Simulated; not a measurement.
# What SrHfO3 (Pm-3m) distorts into

Wanted: the energy along a soft mode of SrHfO3 (Pm-3m) and the structure at the end.

Method: DFT PBEsol, scalar-relativistic, plane waves, PAW; PAW set soft_1.

Most raw output is cut from this account.

**1. The structure**

The structure is cubic, space group Pm-3m (No. 221). The conventional cell has a = 4.106 Å, b = 4.106 Å, c = 4.106 Å, α = 90.00°, β = 90.00°, γ = 90.00°. Sr has 12 O at 2.90 Å nearest. Hf has 6 O at 2.05 Å nearest. Nearest to O lie 2 Hf at 2.05 Å and 4 Sr at 2.90 Å. Farther neighbours and most contacts between anions are not listed.

**2. Phonons on a q mesh**

The cell comes from relaxations at this level that are not shown. Stability and thermal properties need the whole zone. Linear response on a 4×4×4 q mesh gives force constants as far as a supercell of that size would, and the tensors from the zone-centre run are typed in so that the long-range dipole term is interpolated apart.

File input.yaml:

```yaml
crystal:
  lattice:
    - [4.1062438811, 0.0, 0.0]
    - [0.0, 4.1062438811, 0.0]
    - [0.0, 0.0, 4.1062438811]
  atoms:
    - { symbol: Sr, position: [0.5, 0.5, 0.5] }
    - { symbol: Hf, position: [0.0, 0.0, 0.0] }
    - { symbol: O, position: [0.5, 0.0, 0.0] }
    - { symbol: O, position: [0.0, 0.5, 0.0] }
    - { symbol: O, position: [0.0, 0.0, 0.5] }
kpoints:
  mp_grid: { grid: [8, 8, 8] }
hamiltonian:
  xc: pbesol
  pseudopotentials: { kind: paw, paw: { folder: soft_1 }, xc_functional: pbe }
scf:
  occupations: { method: fixed }
output:
  eigenvalues: true
phonons:
  method: dfpt
  qmesh: [4, 4, 4]
  temperatures: { t_max: 1000, t_step: 50 }
  qpath:
    path:
      - [[0.0, 0.0, 0.0], [0.0, 0.5, 0.0], [0.5, 0.5, 0.0], [0.0, 0.0, 0.0], [0.5, 0.5, 0.5], [0.0, 0.5, 0.0]]
      - [[0.5, 0.5, 0.5], [0.5, 0.5, 0.0]]
    npoints: 10
  non_analytic_term:
    high_frequency_dielectric_tensor: [[4.4716, 0.0, 0.0], [0.0, 4.4716, 0.0], [0.0, 0.0, 4.4716]]
    born_effective_charges:
      - { species: Sr, tensor: [[2.5895, 0.0, 0.0], [0.0, 2.5895, 0.0], [0.0, 0.0, 2.5895]] }
      - { species: Hf, tensor: [[5.7673, 0.0, 0.0], [0.0, 5.7673, 0.0], [0.0, 0.0, 5.7673]] }
      - { species: O, tensor: [[-4.6434, 0.0, 0.0], [0.0, -1.8567, 0.0], [0.0, 0.0, -1.8567]] }
      - { species: O, tensor: [[-1.8567, 0.0, 0.0], [0.0, -4.6434, 0.0], [0.0, 0.0, -1.8567]] }
      - { species: O, tensor: [[-1.8567, 0.0, 0.0], [0.0, -1.8567, 0.0], [0.0, 0.0, -4.6434]] }
    source: "zone-centre run at this cell"
```

Run with:

```console
> dft run input.yaml --threads 4 --pin off --max-ram 10240MiB --backend cpu --events-out ev --progress --plain --runs-dir out
```

Elapsed: 17 min, on 4 threads of Arm Neoverse V1, shared host; peak memory 2.8 GiB.

Numbers from this step:

| Item | Value |
| --- | --- |
| gap on the k-mesh | 3.724 eV |
| volume per atom | 13.85 Å³ |
| sum-rule residual before enforcement | 2.06e-5 eV/Å² |
| lowest frequency on the path | -175.8 cm⁻¹ |
| point group | m-3m |
| highest frequency on the path or at a solved wavevector | 866.1 cm⁻¹ |
| highest optical mode at the zone centre (no LO-TO term) | 587.7 cm⁻¹ |
| lowest optical zone-centre mode | -58.73 cm⁻¹ |
| lowest mode on the q mesh (acoustic modes at Γ apart) | -175.8 cm⁻¹ |

Frequencies (cm⁻¹) solved at each irreducible wavevector; negative means imaginary. Frequencies by wavevector, by row:

```csv
q in reciprocal lattice units,star,mode 1,mode 2,mode 3,mode 4,mode 13,mode 14,mode 15
0 0 0,1,-58.7,-58.7,-58.7,0,587.7,587.7,587.7
0 0 0.25,6,-14.2,-14.2,51.6,51.6,583.9,583.9,777.7
0 0 -0.5,3,46.2,46.2,64.8,64.8,579.7,579.7,798.3
0 0.25 0.25,12,-61,39,39,84.8,580.1,624.4,798.8
0 0.25 -0.5,12,-85.8,43.1,55.9,61.7,575.9,631.1,818.4
0 -0.5 -0.5,3,-163.6,-19.4,-19.4,64,571.8,649.8,838.5
0.25 0.25 0.25,8,-70.5,-39.1,-39.1,66.4,620.2,620.2,817.4
0.25 0.25 -0.5,12,-108.3,-67.7,-17.6,58,616.1,632.7,835.2
0.25 -0.5 -0.5,6,-169.8,-93.2,-93.2,67.4,618.6,645.2,852
-0.5 -0.5 -0.5,1,-175.8,-175.8,-175.8,68.3,640.5,640.5,866.1
```

Interpolated from a 4×4×4 q mesh, with the LO-TO term (at Γ the limit along the path; where Γ stands inside the path, tables give the limit on arrival). The phonon branches at the labelled points (cm⁻¹):

```csv
point,branch 1,branch 2,branch 3,branch 4,branch 12,branch 13,branch 14,branch 15
Γ,-59,-59,0,0,348,588,588,752
halfway,-14,-14,52,52,361,584,584,778
X,46,46,65,65,372,580,580,798
halfway,-86,43,56,62,379,576,631,818
M,-164,-19,-19,64,387,572,650,838
halfway,-61,39,39,85,370,580,624,799
Γ,-59,-59,0,0,348,588,588,752
halfway,-70,-39,-39,66,371,620,620,817
R,-176,-176,-176,68,366,640,640,866
halfway,-108,-68,-18,58,375,616,633,835
X,46,46,65,65,372,580,580,798
jump to R,-176,-176,-176,68,366,640,640,866
halfway,-170,-93,-93,67,376,619,645,852
M,-164,-19,-19,64,387,572,650,838
```

Symmetry leaves 10 wavevectors to solve. The lowest mode among them, the acoustic zeros apart, lies at q = (-0.5, -0.5, -0.5) and is imaginary, 175.8i cm⁻¹, so the energy falls along it.

**3. The mode frozen in, largest atomic shift 0 Å**

The mode followed lies at q = (0, -0.5, -0.5) with frequency 163.6i cm⁻¹, one of the unstable modes though not the softest. At small amplitude the distorted cell has space group no. 127 by a symmetry search on the positions. The undistorted cell that holds it gives the zero of energy on the same k mesh.

System of this step: SrHfO3. The structure is cubic, space group Pm-3m (No. 221). Conventional cell: a = 4.106 Å, b = 4.106 Å, c = 4.106 Å, α = 90.00°, β = 90.00°, γ = 90.00°. Sr has 12 O at 2.90 Å nearest. Nearest to Hf lie 6 O at 2.05 Å. O has 2 Hf at 2.05 Å and 4 Sr at 2.90 Å nearest. Nearest to O lie 2 Hf at 2.05 Å and 4 Sr at 2.90 Å. Farther neighbours and most contacts between anions are not listed.

File input.yaml:

```yaml
crystal:
  lattice:
    - [-4.1062438811, 0.0, 0.0]
    - [0.0, -4.1062438811, -4.1062438811]
    - [0.0, -4.1062438811, 4.1062438811]
  atoms:
    - { symbol: Sr, position: [0.5, 0.0, 0.5] }
    - { symbol: Sr, position: [0.5, 0.5, 0.0] }
    - { symbol: Hf, position: [1.0, 0.5, 0.5] }
    - { symbol: Hf, position: [1.0, 1.0, 1.0] }
    - { symbol: O, position: [0.5, 0.0, 0.0] }
    - { symbol: O, position: [0.5, 0.5, 0.5] }
    - { symbol: O, position: [1.0, 0.75, 0.75] }
    - { symbol: O, position: [1.0, 0.25, 0.25] }
    - { symbol: O, position: [0.0, 0.75, 0.25] }
    - { symbol: O, position: [0.0, 0.25, 0.75] }
kpoints:
  mp_grid: { grid: [6, 4, 4] }
hamiltonian:
  xc: pbesol
  pseudopotentials: { kind: paw, paw: { folder: soft_1 }, xc_functional: pbe }
scf:
  occupations: { method: gaussian, width: 0.02 }
output:
  forces: true
  stress: true
  eigenvalues: true
```

Elapsed: 5.5 s, on 4 threads; peak memory 0.59 GiB; 20 s of CPU time.

Numbers from this step:

```
pressure                         : 0.001907 GPa
energy from the undistorted cell : 0 meV/atom
```

At this level the gap is 3.72 eV on the k-mesh of the self-consistent run, which can miss the band edges.

**4. The mode frozen in, largest atomic shift 0.45 Å**

The atoms are moved along the unstable eigenvector, the largest shift by 0.45 Å, with the cell fixed.

input.yaml, the sections that differ from step 3:

```yaml
crystal:
  lattice:
    - [-4.1062438811, 0.0, 0.0]
    - [0.0, -4.1062438811, -4.1062438811]
    - [0.0, -4.1062438811, 4.1062438811]
  atoms:
    - { symbol: Sr, position: [0.5, 0.0, 0.5] }
    - { symbol: Sr, position: [0.5, 0.5, 0.0] }
    - { symbol: Hf, position: [1.0, 0.5, 0.5] }
    - { symbol: Hf, position: [1.0, 1.0, 1.0] }
    - { symbol: O, position: [0.5, 0.0, 0.0] }
    - { symbol: O, position: [0.5, 0.5, 0.5] }
    - { symbol: O, position: [1.0, 0.8047946022, 0.6952053978] }
    - { symbol: O, position: [1.0, 0.1952053978, 0.3047946022] }
    - { symbol: O, position: [0.0, 0.6952053978, 0.1952053978] }
    - { symbol: O, position: [0.0, 0.3047946022, 0.8047946022] }
# kpoints, hamiltonian, scf, output: as in step 3
```

The job ended after 4.9 s (4 threads; peak memory 0.59 GiB; 19 s of CPU time).

This step gave:

```
pressure                         : -3.191 GPa
gap on the k-mesh                : 3.649 eV
energy from the undistorted cell : -23.52 meV/atom
```

The energy, extrapolated to zero smearing, is -23.52 meV/atom against the undistorted cell.

The run ends at a pressure of -3.19 GPa, with forces up to 0.14 eV/Å.

**5. Energy along the mode, all amplitudes (two of the runs are shown above)**

An imaginary frequency means negative curvature, so the energy should fall and then rise again as anharmonic terms take over.

Numbers from this step:

```
depth at the lowest point sampled  : 23.52 meV/atom
largest atomic shift at that point : 0.45 Å
```

Energy from the parent against largest atomic shift:

```csv
largest atomic shift (Å),energy from the parent (meV/atom)
0.000,0
0.040,-0.501
0.080,-1.97
0.140,-5.75
0.220,-12.7
0.320,-21.4
0.450,-23.5
0.600,5.50
```

Displacement at unit largest shift by atom:

```csv
atom,x (Å),y (Å),z (Å),size
Sr1,0.00,0.00,0.00,0.00
Sr2,0.00,0.00,0.00,0.00
Hf3,0.00,0.00,0.00,0.00
Hf4,0.00,0.00,0.00,0.00
O5,0.00,0.00,0.00,0.00
O6,0.00,0.00,0.00,0.00
O7,0.00,0.00,-1.00,1.00
O8,0.00,0.00,1.00,1.00
O9,0.00,1.00,0.00,1.00
O10,0.00,-1.00,0.00,1.00
```

The lowest of the steps tried is at 0.45 Å, 23.5 meV/atom below the parent; the bottom of the well need not coincide with a step.

**6. Relaxation from the frozen mode**

Starting from the lowest point found, all atoms and the cell are let go, so that strain and other modes of the same symmetry can join in.

input.yaml: that of step 4 with these lines changed.

```diff
@@ -22,3 +22,3 @@
 scf:
-  occupations: { method: gaussian, width: 0.02 }
+  occupations: { method: fixed }
 output:
@@ -27 +27,6 @@
   eigenvalues: true
+relax:
+  adjacent_minimum: "off"
+  f_tol: 0.002
+  max_steps: 120
+  cell: { stress_tol: 0.03 }
```

The job ended after 34 s (4 threads; peak memory 0.61 GiB).

Relaxation path:

```csv
step,energy less that of the first step (eV),largest force component (eV/Å),pressure (GPa),volume (Å³)
1,0.0000,0.1426,-3.19,138.47
2,-0.0713,0.0140,1.63,134.32
3,-0.0762,0.0116,0.07,135.50
4,-0.0762,0.0031,0.00,135.57
5,-0.0762,0.0006,0.00,135.57
6*,-0.0707,0.0009,-0.08,135.57
7,-0.0710,0.0001,0.00,135.50
8*,-0.0708,0.0001,0.00,135.50
```

Relaxation steps marked * repeat the geometry before them on a plane-wave basis chosen anew for their cell, so energy and pressure can jump there.

Forces are held to the 16 operations that the run works with; a distortion that breaks them can't arise in this run.

```csv
cell as run,before,after,change
a (Å),4.106,4.142,+0.9 %
b (Å),5.807,5.720,-1.5 %
c (Å),5.807,5.720,-1.5 %
volume (Å³/atom),13.85,13.55,-2.1 %
```

Final coordinates:

```cif
data_structure
_symmetry_space_group_name_H-M 'P 1'
_symmetry_Int_Tables_number 1
_cell_length_a 4.1416
_cell_length_b 5.7198
_cell_length_c 5.7198
_cell_angle_alpha 90.000
_cell_angle_beta 90.000
_cell_angle_gamma 90.000
_cell_volume 135.50
loop_
_atom_site_label
_atom_site_type_symbol
_atom_site_fract_x
_atom_site_fract_y
_atom_site_fract_z
_atom_site_occupancy
Sr1 Sr 0.50000 0.00000 0.50000 1
Sr2 Sr 0.50000 0.50000 0.00000 1
Hf3 Hf 0.00000 0.50000 0.50000 1
Hf4 Hf 0.00000 0.00000 0.00000 1
O5 O 0.50000 0.00000 0.00000 1
O6 O 0.50000 0.50000 0.50000 1
O7 O 0.00000 0.80506 0.69494 1
O8 O 0.00000 0.19494 0.30506 1
O9 O 0.00000 0.69494 0.19494 1
O10 O 0.00000 0.30506 0.80506 1
```

Numbers from this step:

```yaml
pressure: -0.002957 GPa
gap_on_the_k_mesh: 3.667 eV
volume_per_atom: 13.55 Å³
```

The distorted start has space group P4/mbm; the relaxation ends in P4/mbm.

**7. The new phase in its own primitive cell**

The relaxed structure is symmetrised, reduced to its primitive cell and relaxed tightly, as its phonons need.

File input.yaml:

```yaml
crystal:
  lattice:
    - [5.7198123045, 0.0, 0.0]
    - [0.0, 5.7198123045, 0.0]
    - [0.0, 0.0, 4.1416104722]
  atoms:
    - { symbol: Sr, position: [0.0, 0.5, 0.5] }
    - { symbol: Sr, position: [0.5, 0.0, 0.5] }
    - { symbol: Hf, position: [0.5, 0.5, 0.0] }
    - { symbol: Hf, position: [0.0, 0.0, 0.0] }
    - { symbol: O, position: [0.0, 0.0, 0.5] }
    - { symbol: O, position: [0.5, 0.5, 0.5] }
    - { symbol: O, position: [0.8050600822, 0.6949399178, 0.0] }
    - { symbol: O, position: [0.1949399178, 0.3050600822, 0.0] }
    - { symbol: O, position: [0.6949399178, 0.1949399178, 0.0] }
    - { symbol: O, position: [0.3050600822, 0.8050600822, 0.0] }
kpoints:
  mp_grid: { grid: [4, 4, 6] }
hamiltonian:
  xc: pbesol
  pseudopotentials: { kind: paw, paw: { folder: soft_1 }, xc_functional: pbe }
scf:
  occupations: { method: fixed }
output:
  forces: true
  stress: true
  eigenvalues: true
relax:
  adjacent_minimum: "off"
  f_tol: 0.001
  max_steps: 60
  cell: { stress_tol: 0.01 }
```

It took 10 s on 4 threads; peak memory 0.6 GiB; 38 s of CPU time.

Little changed from the start: no atom moved by 0.005 Å and no cell edge by 0.1 %.

Numbers from this step:

- pressure: -0.002962 GPa
- direct gap on mesh: 3.729 eV

The largest force component left is 0.088 meV/Å and the pressure is -0.003 GPa, within the tolerances set. The cell now holds 13.55 Å³/atom.

**8. The phases reached**

The phases reached along the modes that were followed are set side by side.

Energies are those of the first relaxation, on the mesh of the frozen mode; space group, volume and gap are those of the last relaxation. Phases, by row:

```csv
mode frozen in,space group,energy from parent (meV/atom),volume (Å³/atom),gap on mesh (eV),lowest zone-centre optical mode (cm⁻¹),largest shift (Å)
parent,Pm-3m,0,13.85,3.724,–,–
"q = (-0.5, -0.5, -0.5), 176i cm⁻¹",I4/mcm,-38.23,13.51,4.093,–,0.464
"q = (-0.5, -0.5, -0.5), 176i cm⁻¹",R-3c,-40.26,13.54,4.068,–,0.384
"q = (-0.5, -0.5, -0.5), 176i cm⁻¹",Imma,-42.48,13.52,4.002,–,0.468
"q = (0, -0.5, -0.5), 164i cm⁻¹",P4/mbm,-30.6,13.55,3.667,–,0.445
```

**9. Summary of results**

| Property | Result |
| --- | --- |
| unstable mode of the parent | q = (0, -0.5, -0.5), 164i cm⁻¹ |
| depth at the lowest point sampled | 23.5 meV/atom |
| largest atomic shift at that point | 0.45 Å |
| space group reached (within 0.01 Å) | P4/mbm |
| energy gained over the parent (first relaxation, on the mesh of the frozen mode) | 30.6 meV/atom |
| volume per atom, phase reached | 13.5 Å³ |
| gap on the k-mesh, phase reached | 3.67 eV |

Along this mode the structure falls into P4/mbm, 30.6 meV/atom below the parent. At the parent's cell the well is 23.52 meV/atom deep on the steps tried, with its lowest point at a shift of 0.45 Å. Relaxing atoms and cell changes the gain by +7.08 meV/atom against the lowest step (energies at zero smearing). The modes of the phase reached were not computed on this path. Of the 4 patterns followed to their end from this parent, this one ends 11.9 meV/atom above the lowest, Imma. Each path keeps the symmetry of its pattern, so a lower phase may lie along a pattern not tried. Spin-orbit coupling is left out, which can matter for the heavy elements here. The PAW files were made for PBE and serve the other functionals too.

[Logs are printed without paths, hosts, clocks, repeated set-up lines and the standing remarks that a program may print on its own settings, such as how far it seeks lower states.]

[Hosts, paths, dates, database ids (printed as entryN), source tags and the programs' standing remarks are cut or masked in the printed files.]
